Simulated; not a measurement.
## The vacancy V_Al in Al2O3 (R-3c) at charge +1

One charge state (+1) of a vacancy in Al2O3 (R-3c), run in a cell of 80 host atoms with 1 Al taken out.

Main program and level: unnamed code; plane-wave PAW DFT, PBEsol and r2SCAN; relaxation and single points of a defect supercell at fixed charge in a uniform background.

## Step 1: The structure

The cell holds 79 atoms: 31 Al and 48 O. Its edges and angles: a = 10.278 Å, b = 10.278 Å, c = 10.278 Å, α = 55.3°, β = 55.3°, γ = 55.3°. It derives from Al2O3 (space group R-3c). Nearest the centre at fractional (0.426, 0.426, 0.426): O19 at 1.86 Å, O48 at 1.86 Å, O25 at 1.86 Å, O46 at 1.97 Å, O17 at 1.97 Å, O24 at 1.97 Å, Al1 at 2.66 Å, Al62 at 2.80 Å. The cell carries charge +1.

Coordinates:

```xyz
79
Lattice="4.7733 2.7559 8.6752 -4.7733 2.7559 8.6752 0.0000 -5.5117 8.6752" Properties=species:S:1:pos:R:3 pbc="T T T"
Al    0.0000    0.0000    8.4317
Al    0.0000    0.0000    1.9253
Al    0.0000    0.0000    4.5811
O     0.9268   -1.3779    5.4220
O     1.6567    0.1137    7.5908
O    -1.6567   -0.1137    5.4220
O     0.7299    1.4916    5.4220
O    -0.7299   -1.4916    7.5908
O    -0.9268    1.3779    7.5908
Al    0.0000   -2.7559   12.7694
Al    0.0000   -2.7559   15.4252
Al    0.0000   -2.7559    6.2629
Al    0.0000   -2.7559    8.9188
O     0.9268   -4.1338    9.7597
O     1.6567   -2.6422   11.9285
O    -1.6567   -2.8696    9.7597
O     0.7299   -1.2642    9.7597
O    -0.7299   -4.2475   11.9285
O    -0.9268   -1.3779   11.9285
Al   -2.3867    1.3779   12.7694
Al   -2.3867    1.3779   15.4252
Al   -2.3867    1.3779    6.2629
Al   -2.3867    1.3779    8.9188
O    -1.4598    0.0000    9.7597
O    -0.7299    1.4916   11.9285
O    -4.0434    1.2642    9.7597
O    -1.6567    2.8696    9.7597
O    -3.1166   -0.1137   11.9285
O    -3.3135    2.7559   11.9285
Al   -2.3867   -1.3779   17.1070
Al   -2.3867   -1.3779   19.7628
Al   -2.3867   -1.3779   10.6005
Al   -2.3867   -1.3779   13.2564
O    -1.4598   -2.7559   14.0973
O    -0.7299   -1.2642   16.2661
O    -4.0434   -1.4916   14.0973
O    -1.6567    0.1137   14.0973
O    -3.1166   -2.8696   16.2661
O    -3.3135    0.0000   16.2661
Al    2.3867    1.3779   12.7694
Al    2.3867    1.3779   15.4252
Al    2.3867    1.3779    6.2629
Al    2.3867    1.3779    8.9188
O     3.3135    0.0000    9.7597
O     4.0434    1.4916   11.9285
O     0.7299    1.2642    9.7597
O     3.1166    2.8696    9.7597
O     1.6567   -0.1137   11.9285
O     1.4598    2.7559   11.9285
Al    2.3867   -1.3779   17.1070
Al    2.3867   -1.3779   19.7628
Al    2.3867   -1.3779   10.6005
Al    2.3867   -1.3779   13.2564
O     3.3135   -2.7559   14.0973
O     4.0434   -1.2642   16.2661
O     0.7299   -1.4916   14.0973
O     3.1166    0.1137   14.0973
O     1.6567   -2.8696   16.2661
O     1.4598    0.0000   16.2661
Al    0.0000    2.7559   17.1070
Al    0.0000    2.7559   19.7628
Al    0.0000    2.7559   10.6005
Al    0.0000    2.7559   13.2564
O     0.9268    1.3779   14.0973
O     1.6567    2.8696   16.2661
O    -1.6567    2.6422   14.0973
O     0.7299    4.2475   14.0973
O    -0.7299    1.2642   16.2661
O    -0.9268    4.1338   16.2661
Al    0.0000    0.0000   21.4446
Al    0.0000    0.0000   24.1004
Al    0.0000    0.0000   14.9382
Al    0.0000    0.0000   17.5940
O     0.9268   -1.3779   18.4349
O     1.6567    0.1137   20.6037
O    -1.6567   -0.1137   18.4349
O     0.7299    1.4916   18.4349
O    -0.7299   -1.4916   20.6037
O    -0.9268    1.3779   20.6037
```

Known beforehand: the electronic dielectric constant, (3.29, 3.29, 3.26), and the static one, (9.66, 9.66, 11.75), from a response run on this crystal (DFPT, PBEsol) at that run's own cell.

The cell's shortest repeat is 9.5 Å.

## Step 2: Relaxation, PBEsol

Each atom starts 0.05 Å or so off its site in a random direction: a symmetric start keeps its symmetry, and would miss off-centre moves and Jahn–Teller distortions. Forces are taken at one point at (¼, ¼, ¼). The cell holds 1 electron fewer than the neutral one, with a uniform background that keeps it neutral on the whole.

A first try with fixed occupations did not converge (100 cycles in all, 44 s). This run has a Fermi–Dirac width of 0.01 eV.

The input, qp1.relax_smeared/input.yaml:

```yaml
crystal:
  lattice:
    - [2.38665266, 1.37793456, 4.33762254]
    - [-2.38665266, 1.37793456, 4.33762254]
    - [0.0, -2.75586912, 4.33762254]
  atoms:
    - { symbol: Al, position: [0.6479532, 0.6479532, 0.6479532] }
    - { symbol: Al, position: [0.8520468, 0.8520468, 0.8520468] }
    - { symbol: Al, position: [0.1479532, 0.1479532, 0.1479532] }
    - { symbol: Al, position: [0.3520468, 0.3520468, 0.3520468] }
    - { symbol: O, position: [0.44416831, 0.05583169, 0.75] }
    - { symbol: O, position: [0.94416831, 0.25, 0.55583169] }
    - { symbol: O, position: [0.05583169, 0.75, 0.44416831] }
    - { symbol: O, position: [0.75, 0.44416831, 0.05583169] }
    - { symbol: O, position: [0.25, 0.55583169, 0.94416831] }
    - { symbol: O, position: [0.55583169, 0.94416831, 0.25] }
  supercell: [2, 2, 2]
  defects: [{ vacancy: 1 }]
total_charge: 1
basis:
  ecutwfc: 420
  xc_grid: 2
hamiltonian:
  xc: pbesol
  pseudopotentials: { kind: paw, paw: { folder: soft_1 }, xc_functional: pbe }
kpoints:
  mp_grid: { grid: [1, 1, 1], shift: [0.25, 0.25, 0.25] }
scf:
  occupations: { method: fermi_dirac, width: 0.01 }
  max_iter: 100
output:
  forces: true
  charged_corrections: { epsilon: [3.29, 3.29, 3.26], static_epsilon: [9.66, 9.66, 11.75] }
relax:
  f_tol: 0.02
  max_steps: 80
  random_displacement: { amplitude: 0.05, seed: 9092 }
checkpoint:
  write: "../qp1.relax_smeared.run"
  compress: false
  write_wavefunctions: true
  write_every: 100000
```

The run is started by

```console
> dft run input.yaml --threads 4 --pin off --max-ram 7536MiB --backend cpu --events-out ev --progress --plain --runs-dir out
```

Numbers of over 12 decimals in the logs are rounded to 6 here.

Log:

```text
[... repeated set-up lines and file paths are left out, and long positions are rounded to six places ...]
Engine: dft, x86_64-unknown-linux-gnu
Pseudopotentials: kind: paw
Pseudopotential: Al, paw, valence charge 3, recommended cutoff 420 eV (normal), soft_1/Al.paw
Pseudopotential: O, paw, valence charge 6, recommended cutoff 420 eV (normal), soft_1/O.paw
Functional definition: PBEsol
  exchange = pbesol_x
  correlation = pbesol_c
Crystal: 79 atoms, lattice volume = 684.717 Å³
Basis set: ecut = 420 eV, 13355 PW (Γ), exchange–correlation on 144×144×144 points (8 copies of the dense FFT grid, shifted against one another)
Bands: 269, of which v1, the nominal top of the filled ones, is band 190 counted from 1 (189 counted from 0)
Symmetry: 1 space group operations
k-points: 1
Non-local potential: Al, projectors of the file, l = 0: 2, l = 1: 2, l = 2: 1
Non-local potential: O, projectors of the file, l = 0: 2, l = 1: 2, l = 2: 1
PAW form: soft (Blöchl's): semilocal exchange-correlation on the pseudo side does not see the compensation charge
PAW frozen core: Al, regenerated for the run's functional, and the local potential with it (the file was generated under x = pbe(κ = 0.804, μ = 0.219515), c = pbe(β = 0.066725))
PAW frozen core: O, regenerated for the run's functional, and the local potential with it (the file was generated under x = pbe(κ = 0.804, μ = 0.219515), c = pbe(β = 0.066725))
PAW one-centre angular grid: Al, 110 points (default); XC on 64 Gauss nodes
PAW one-centre angular grid: O, 110 points (default); XC on 64 Gauss nodes
Initial density: superposition of atomic densities (chi_scale 0.1, normalization cell, long waves kept (reshape's long-wave potential 0.24 eV rms))
Initial wavefunctions: pseudopotential atomic-orbital guess
Functional: x = pbesol(κ = 0.804, μ = 0.123457), c = pbesol(β = 0.046)
SCF iter   1: F=—  HF=-43326.379565 eV  |F-HF|=—  |Δ(HF+E_count)|=         —  Δρ=1.29e-1  dr2=1.14e2  ethr=3.10e-3  ⟨swp⟩=6.0  Hψ=1143  notcnv=0  defer=62
preconditioner: auto → Resta (q_TF=auto, 2.473 Å⁻¹)  ε∞=3.4  [insulator: Δε(μ)=0.119 eV  Ē_g=17.920 eV  σ=0.010 eV  W_gap=0.99  n_scr=174 (ndim 8)  ℏωp=27.7 eV  f_vac=0.000  D(μ)=1.05/eV (n_scr^D=0)  ε∞_Penn≈3.4]
SCF iter   2: F=—  HF=-43303.474308 eV  |F-HF|=—  |Δ(HF+E_count)|=    2.29e1  Δρ=7.47e-2  dr2=4.47e1  ethr=3.10e-3  ⟨swp⟩=3.0  Hψ=507  notcnv=0  defer=73
SCF iter   3: F=—  HF=-43300.553204 eV  |F-HF|=—  |Δ(HF+E_count)|=    2.92e0  Δρ=6.03e-2  dr2=3.42e1  ethr=3.10e-3  ⟨swp⟩=3.0  Hψ=460  notcnv=0  defer=74
SCF iter   4: F=—  HF=-43299.111423 eV  |F-HF|=—  |Δ(HF+E_count)|=    1.44e0  Δρ=3.97e-2  dr2=1.10e1  ethr=3.10e-3  ⟨swp⟩=2.0  Hψ=198  notcnv=0  defer=74
SCF iter   5: F=—  HF=-43298.050115 eV  |F-HF|=—  |Δ(HF+E_count)|=    1.06e0  Δρ=1.83e-2  dr2=2.31e0  ethr=2.90e-3  ⟨swp⟩=3.0  Hψ=317  notcnv=0  defer=72
SCF iter   6: F=—  HF=-43297.983740 eV  |F-HF|=—  |Δ(HF+E_count)|=   6.64e-2  Δρ=2.60e-2  dr2=5.61e0  ethr=6.09e-4  ⟨swp⟩=2.0  Hψ=202  notcnv=0  defer=72  recentre
SCF iter   7: F=—  HF=-43298.040817 eV  |F-HF|=—  |Δ(HF+E_count)|=   5.71e-2  Δρ=2.50e-2  dr2=5.29e0  ethr=6.09e-4  ⟨swp⟩=2.0  Hψ=198  notcnv=0  defer=72
SCF iter   8: F=—  HF=-43297.898770 eV  |F-HF|=—  |Δ(HF+E_count)|=   1.42e-1  Δρ=1.27e-2  dr2=1.46e0  ethr=6.09e-4  ⟨swp⟩=1.0  Hψ=310  notcnv=0  defer=72
SCF iter   9: F=—  HF=-43297.859033 eV  |F-HF|=—  |Δ(HF+E_count)|=   3.97e-2  Δρ=6.60e-3  dr2=3.95e-1  ethr=3.83e-4  ⟨swp⟩=1.0  Hψ=197  notcnv=0  defer=72
SCF iter  10: F=—  HF=-43297.891982 eV  |F-HF|=—  |Δ(HF+E_count)|=   3.29e-2  Δρ=1.49e-2  dr2=1.91e0  ethr=1.04e-4  ⟨swp⟩=1.0  Hψ=197  notcnv=0  defer=72  recentre
SCF iter  11: F=—  HF=-43297.852293 eV  |F-HF|=—  |Δ(HF+E_count)|=   3.97e-2  Δρ=2.44e-3  dr2=4.51e-2  ethr=1.04e-4  ⟨swp⟩=1.0  Hψ=197  notcnv=0  defer=72
SCF iter  12: F=—  HF=-43297.854233 eV  |F-HF|=—  |Δ(HF+E_count)|=   1.94e-3  Δρ=5.05e-3  dr2=2.26e-1  ethr=1.19e-5  ⟨swp⟩=2.0  Hψ=207  notcnv=0  defer=72  recentre
SCF iter  13: F=—  HF=-43297.851221 eV  |F-HF|=—  |Δ(HF+E_count)|=   3.01e-3  Δρ=2.48e-3  dr2=5.32e-2  ethr=1.19e-5  ⟨swp⟩=1.0  Hψ=197  notcnv=0  defer=72
SCF iter  14: F=—  HF=-43297.850545 eV  |F-HF|=—  |Δ(HF+E_count)|=   6.76e-4  Δρ=1.40e-3  dr2=1.61e-2  ethr=1.19e-5  ⟨swp⟩=1.0  Hψ=197  notcnv=0  defer=72
SCF iter  15: F=—  HF=-43297.850355 eV  |F-HF|=—  |Δ(HF+E_count)|=   1.90e-4  Δρ=8.66e-4  dr2=5.90e-3  ethr=4.24e-6  ⟨swp⟩=1.0  Hψ=197  notcnv=0  defer=72
SCF iter  16: F=—  HF=-43297.850781 eV  |F-HF|=—  |Δ(HF+E_count)|=   4.26e-4  Δρ=6.32e-4  dr2=3.59e-3  ethr=1.55e-6  ⟨swp⟩=1.0  Hψ=269  notcnv=0  defer=72
SCF iter  17: F=—  HF=-43297.850733 eV  |F-HF|=—  |Δ(HF+E_count)|=   4.87e-5  Δρ=1.20e-4  dr2=1.44e-4  ethr=9.44e-7  ⟨swp⟩=1.0  Hψ=197  notcnv=0  defer=72
SCF iter  18: F=—  HF=-43297.850730 eV  |F-HF|=—  |Δ(HF+E_count)|=   3.04e-6  Δρ=7.77e-5  dr2=4.61e-5  ethr=3.79e-8  ⟨swp⟩=1.0  Hψ=197  notcnv=0  defer=72
SCF iter  19: F=—  HF=-43297.850727 eV  |F-HF|=—  |Δ(HF+E_count)|=   2.04e-6  Δρ=4.65e-5  dr2=2.39e-5  ethr=1.21e-8  ⟨swp⟩=1.0  Hψ=197  notcnv=0  defer=72
SCF iter  20: F=-43297.850722 eV  HF=-43297.850727 eV  |F-HF|=4.44e-6  |Δ(HF+E_count)|=   6.96e-7  Δρ=2.19e-5  dr2=4.82e-6  ethr=2.63e-9  ⟨swp⟩=3.0  Hψ=623  notcnv=0
SCF 1 converged in 20 iterations: F = -43297.850722 eV  dr2 = 4.82e-6
  greatest PAW one-centre occupation: 0.866 electrons in one spin orbital (limit 2), on the O atom at site 47 (counted from 0), in its partial waves of l = 0
relax step   1: F+E_penalty+E_count = -43297.85072236 eV  Δ(F+E_penalty+E_count) = +0.000e0 eV  max|allowed force component| = 2.019e0 eV/Å  Δτ_max = 0.0000 Å  (20 SCF iters, dr2 threshold 1.00e-5 eV, accepted)
[... the SCF cycles and remarks between the steps are left out from here to the last step ...]
relax step   2: F+E_penalty+E_count = -43299.68119248 eV  Δ(F+E_penalty+E_count) = -1.830e0 eV  max|allowed force component| = 1.798e0 eV/Å  Δτ_max = 0.1191 Å  (11 SCF iters, dr2 threshold 1.00e-4 eV, accepted)
relax step   3: F+E_penalty+E_count = -43300.90574830 eV  Δ(F+E_penalty+E_count) = -1.225e0 eV  max|allowed force component| = 2.422e-1 eV/Å  Δτ_max = 0.1229 Å  (11 SCF iters, dr2 threshold 1.00e-4 eV, accepted)
relax step   4: F+E_penalty+E_count = -43300.89993556 eV  Δ(F+E_penalty+E_count) = +5.813e-3 eV  max|allowed force component| = 3.085e-1 eV/Å  Δτ_max = 0.0448 Å  (12 SCF iters, dr2 threshold 3.67e-6 eV, rejected (line search))
relax step   5: F+E_penalty+E_count = -43300.93885615 eV  Δ(F+E_penalty+E_count) = -3.311e-2 eV  max|allowed force component| = 6.950e-2 eV/Å  Δτ_max = 0.0224 Å  (15 SCF iters, accepted)
SCF iter   1: F=—  HF=-43300.955237 eV  |F-HF|=—  |Δ(HF+E_count)|=         —  Δρ=7.96e-3  dr2=6.97e-1  ethr=7.68e-4  ⟨swp⟩=3.0  Hψ=439  notcnv=0  defer=68
SCF iter   2: F=—  HF=-43300.950536 eV  |F-HF|=—  |Δ(HF+E_count)|=   4.70e-3  Δρ=7.14e-3  dr2=4.10e-1  ethr=1.83e-4  ⟨swp⟩=1.0  Hψ=310  notcnv=0  defer=71
SCF iter   3: F=—  HF=-43300.943421 eV  |F-HF|=—  |Δ(HF+E_count)|=   7.11e-3  Δρ=1.41e-3  dr2=2.43e-2  ethr=1.08e-4  ⟨swp⟩=1.0  Hψ=198  notcnv=0  defer=71
SCF iter   4: F=—  HF=-43300.942621 eV  |F-HF|=—  |Δ(HF+E_count)|=   8.00e-4  Δρ=8.30e-4  dr2=2.00e-3  ethr=6.39e-6  ⟨swp⟩=1.0  Hψ=198  notcnv=0  defer=71
SCF iter   5: F=—  HF=-43300.942347 eV  |F-HF|=—  |Δ(HF+E_count)|=   2.75e-4  Δρ=1.14e-3  dr2=1.69e-2  ethr=5.26e-7  ⟨swp⟩=2.0  Hψ=205  notcnv=0  defer=71
SCF iter   6: F=—  HF=-43300.942229 eV  |F-HF|=—  |Δ(HF+E_count)|=   1.18e-4  Δρ=1.06e-3  dr2=1.31e-2  ethr=5.26e-7  ⟨swp⟩=1.0  Hψ=198  notcnv=0  defer=71
SCF iter   7: F=—  HF=-43300.942080 eV  |F-HF|=—  |Δ(HF+E_count)|=   1.49e-4  Δρ=5.80e-4  dr2=3.84e-3  ethr=5.26e-7  ⟨swp⟩=1.0  Hψ=198  notcnv=0  defer=71
SCF iter   8: F=—  HF=-43300.942035 eV  |F-HF|=—  |Δ(HF+E_count)|=   4.56e-5  Δρ=6.81e-5  dr2=3.85e-5  ethr=5.26e-7  ⟨swp⟩=1.0  Hψ=198  notcnv=0  defer=71
SCF iter   9: F=—  HF=-43300.942518 eV  |F-HF|=—  |Δ(HF+E_count)|=   4.84e-4  Δρ=2.74e-5  dr2=6.40e-6  ethr=1.01e-8  ⟨swp⟩=2.0  Hψ=297  notcnv=0  defer=71
SCF iter  10: F=—  HF=-43300.942518 eV  |F-HF|=—  |Δ(HF+E_count)|=   3.59e-7  Δρ=2.09e-5  dr2=4.49e-6  ethr=1.69e-9  ⟨swp⟩=2.0  Hψ=206  notcnv=0  defer=71
SCF iter  11: F=—  HF=-43300.942518 eV  |F-HF|=—  |Δ(HF+E_count)|=   1.03e-7  Δρ=9.32e-6  dr2=7.89e-7  ethr=1.18e-9  ⟨swp⟩=1.0  Hψ=198  notcnv=0  defer=71
SCF iter  12: F=—  HF=-43300.942518 eV  |F-HF|=—  |Δ(HF+E_count)|=   4.58e-8  Δρ=5.73e-6  dr2=3.28e-7  ethr=2.08e-10  ⟨swp⟩=2.0  Hψ=199  notcnv=0  defer=71
SCF iter  13: F=—  HF=-43300.942518 eV  |F-HF|=—  |Δ(HF+E_count)|=   1.81e-8  Δρ=3.25e-6  dr2=1.21e-7  ethr=8.62e-11  ⟨swp⟩=2.0  Hψ=199  notcnv=0  defer=71
SCF iter  14: F=-43300.942518 eV  HF=-43300.942518 eV  |F-HF|=1.04e-8  |Δ(HF+E_count)|=   4.10e-9  Δρ=1.16e-6  dr2=1.20e-8  ethr=2.63e-11  ⟨swp⟩=3.0  Hψ=611  notcnv=0
SCF 6 converged in 14 iterations: F = -43300.942518 eV  dr2 = 1.20e-8
relax step   6: F+E_penalty+E_count = -43300.94251768 eV  Δ(F+E_penalty+E_count) = -3.662e-3 eV  max|allowed force component| = 1.301e-2 eV/Å  Δτ_max = 0.0088 Å  (14 SCF iters, accepted)
NSCF: frozen V_eff on 1 k-points
the band table was solved once a step of the walk had ended and its energy, with any forces and stress, was formed, with the checks that follow a solve (1310 applications of the Hamiltonian). They found nothing against the state; [...]
SCF converged after 14 iterations
Free energy (F): -43300.942518 eV
Harris-Foulkes:  -43300.942518 eV  (|F-HF|=1.04e-8)
Internal energy: -43300.930917 eV  (E = F + TS)
E sigma→0 (E₀):  -43300.936717 eV
Entropy (-TS):   -0.011600 eV (-0.147 meV/atom)
Fermi energy:    7.224775 eV
--- Per-component energies (eV) ---
  E_band       = 314.487125
  E_kinetic    = 9029.898735
  E_local      = -15926.068588  (includes V_loc(G=0)·N_el)
  E_nonlocal   = 2818.215562
  E_hartree    = 5982.229532
  E_xc         = -4622.470356
  E_vxc        = -5358.268375  (∫ρ·V_xc dr)
  E_paw        = -21715.704421  (= ΣΔE_a)
  E_vpaw       = -2213.787280  (= ΣTr[D̂ρ^β])
  E_aug_tail   = 0.037827  (compensation charges beyond the density's cutoff)
  E_ewald      = -18869.356339
  E_core_change = 2.287131  (= ΣΔE_core)
  E_smearing   = -0.011600  (= −TS)
  E_closure    = 0.000000  (closes the sum)
  E_deformation_potential = 18.194722  (in the stress; not in F)
  Σ components = -43300.942518   (vs F -43300.942518, Δ=0.00e0)
--- Forces (eV/Å), atoms counted from 1 ---
  atom   1  Al     0.00077294    -0.00378835     0.01301296
  atom   2  Al     0.00090455    -0.00140205     0.00096263
  [... 14 atoms left out ...]
  atom  17  O      0.00200159    -0.00098831     0.00387131
  [... 1 atom left out ...]
  atom  19  O      0.00396763    -0.00171603     0.00681603
  [... 4 atoms left out ...]
  atom  24  O     -0.00424959     0.00187168     0.00334916
  atom  25  O     -0.00647692    -0.00199754     0.00467668
  [... 6 atoms left out ...]
  atom  32  Al    -0.00173842     0.00483574    -0.00919443
  [... 13 atoms left out ...]
  atom  46  O      0.00601697     0.00441876     0.00031099
  [... 1 atom left out ...]
  atom  48  O      0.00154341     0.00193564     0.00471805
  [... 3 atoms left out ...]
  atom  52  Al    -0.00629363    -0.00312368    -0.00600906
  [... 9 atoms left out ...]
  atom  62  Al     0.00459066    -0.00332286    -0.00835903
  [... 17 atoms left out ...]
  max |Σ_I F_I| component: 7.23e-6 eV/Å
--- Charged-cell corrections in eV (Makov–Payne, q = +1.000 e, ε = [9.660, 9.660, 11.750]) ---
  F (periodic)     = -43300.942518  (uncorrected; the corrections below are reported, never added to it)
  E_corr1          = +0.228800  (monopole, q²α_M/2ε̄L, of the cell on which ε is isotropic)
  F Makov-Payne    = -43300.713718  (F + E_corr1; no measured alignment; for a localised charge, not one spread in a band: unchecked)
  no potential alignment in this run, which stands beside a crystal: run the host's input off dft write-host-input, and read the two finished runs by dft place-levels (neither reads a slab, a wire or a sheet, whose cell leaves a vacuum)
--- Band table (eV) ---
  k-point 0: bands = ["-11.8861", "-11.3695", "-10.9483", "-10.9450", [... 261 left out ...] "20.1439", "20.2840", "20.3043", "20.3770"]
--- Relaxed structure (6 steps of the walk, 5 accepted, 0 SCFs on fresh bases) ---
  F+E_penalty+E_count = -43300.94251768 eV   max|allowed force component| = 1.301e-2 eV/Å
  atoms:
    - { symbol: Al, position: [0.328131, 0.327233, 0.328572] }
    - { symbol: Al, position: [0.074120, 0.073253, 0.074565] }
    [... 14 atoms left out ...]
    - { symbol: O, position: [0.370341, 0.208151, 0.531715] }
    [... 1 atom left out ...]
    - { symbol: O, position: [0.259669, 0.474635, 0.644078] }
    [... 4 atoms left out ...]
    - { symbol: O, position: [0.209068, 0.530298, 0.370861] }
    - { symbol: O, position: [0.475551, 0.642737, 0.260139] }
    [... 6 atoms left out ...]
    - { symbol: Al, position: [0.085362, 0.569962, 0.566807] }
    [... 13 atoms left out ...]
    - { symbol: O, position: [0.531182, 0.369492, 0.209620] }
    [... 1 atom left out ...]
    - { symbol: O, position: [0.643600, 0.258822, 0.475976] }
    [... 3 atoms left out ...]
    - { symbol: Al, position: [0.566372, 0.084439, 0.571288] }
    [... 9 atoms left out ...]
    - { symbol: Al, position: [0.570832, 0.565469, 0.085826] }
    [... 17 atoms left out ...]
```

The job ended after 73 s (4 threads of Intel Xeon Platinum 8259CL at 2.50GHz (Skylake/Cascade Lake), shared host; peak memory 1.4 GiB).

The steps of the relaxation:

```
step  energy less that of the first step (eV)  largest force component (eV/Å)
   1                                   0.0000                          2.0194
   2                                  -1.8305                          1.7978
   3                                  -3.0550                          0.2422
   4                                  -3.0492                          0.3085
   5                                  -3.0881                          0.0695
   6                                  -3.0918                          0.0130
```

Relaxation step 4 was tried and not accepted.

The atoms that moved most (Å, from the sites as typed, ahead of the random displacement, the mean shift of all atoms taken out):

```csv
atom,dx,dy,dz,length
O25,-0.072,0.161,0.030,0.179
O19,-0.103,-0.143,0.029,0.179
O48,0.176,-0.018,0.029,0.179
O17,0.040,-0.067,-0.128,0.150
O24,-0.078,-0.002,-0.128,0.150
O46,0.038,0.068,-0.128,0.149
Al1,0.000,0.000,0.104,0.104
Al32,0.069,0.065,0.002,0.095
```

The largest force component ends at 0.0130 eV/Å, within the tolerance of 0.02 eV/Å. The energy fell by 3.09 eV, counted from the randomly displaced start.

Neighbours of the ideal centre at the end:

```csv
atom,distance (Å)
O25,2.028
O19,2.035
O48,2.037
O24,2.115
O46,2.115
O17,2.123
Al1,2.552
Al62,2.703
Al32,2.706
Al52,2.714
```

(Part 1 of 2 ends here.)

[Logs are printed without paths, hosts, clocks, repeated set-up lines and the standing remarks that a program may print on its own settings, such as how far it seeks lower states.]

[Hosts, paths, dates, database ids (printed as entryN), source tags and the programs' standing remarks are cut or masked in the printed files.]

[A defect's name tells the site on which it was built; relaxed atoms can leave that site.]

[For some hosts the program warned that the k-mesh of the response run may be too coarse for force constants and the static dielectric constant; such warnings are not shown here.]
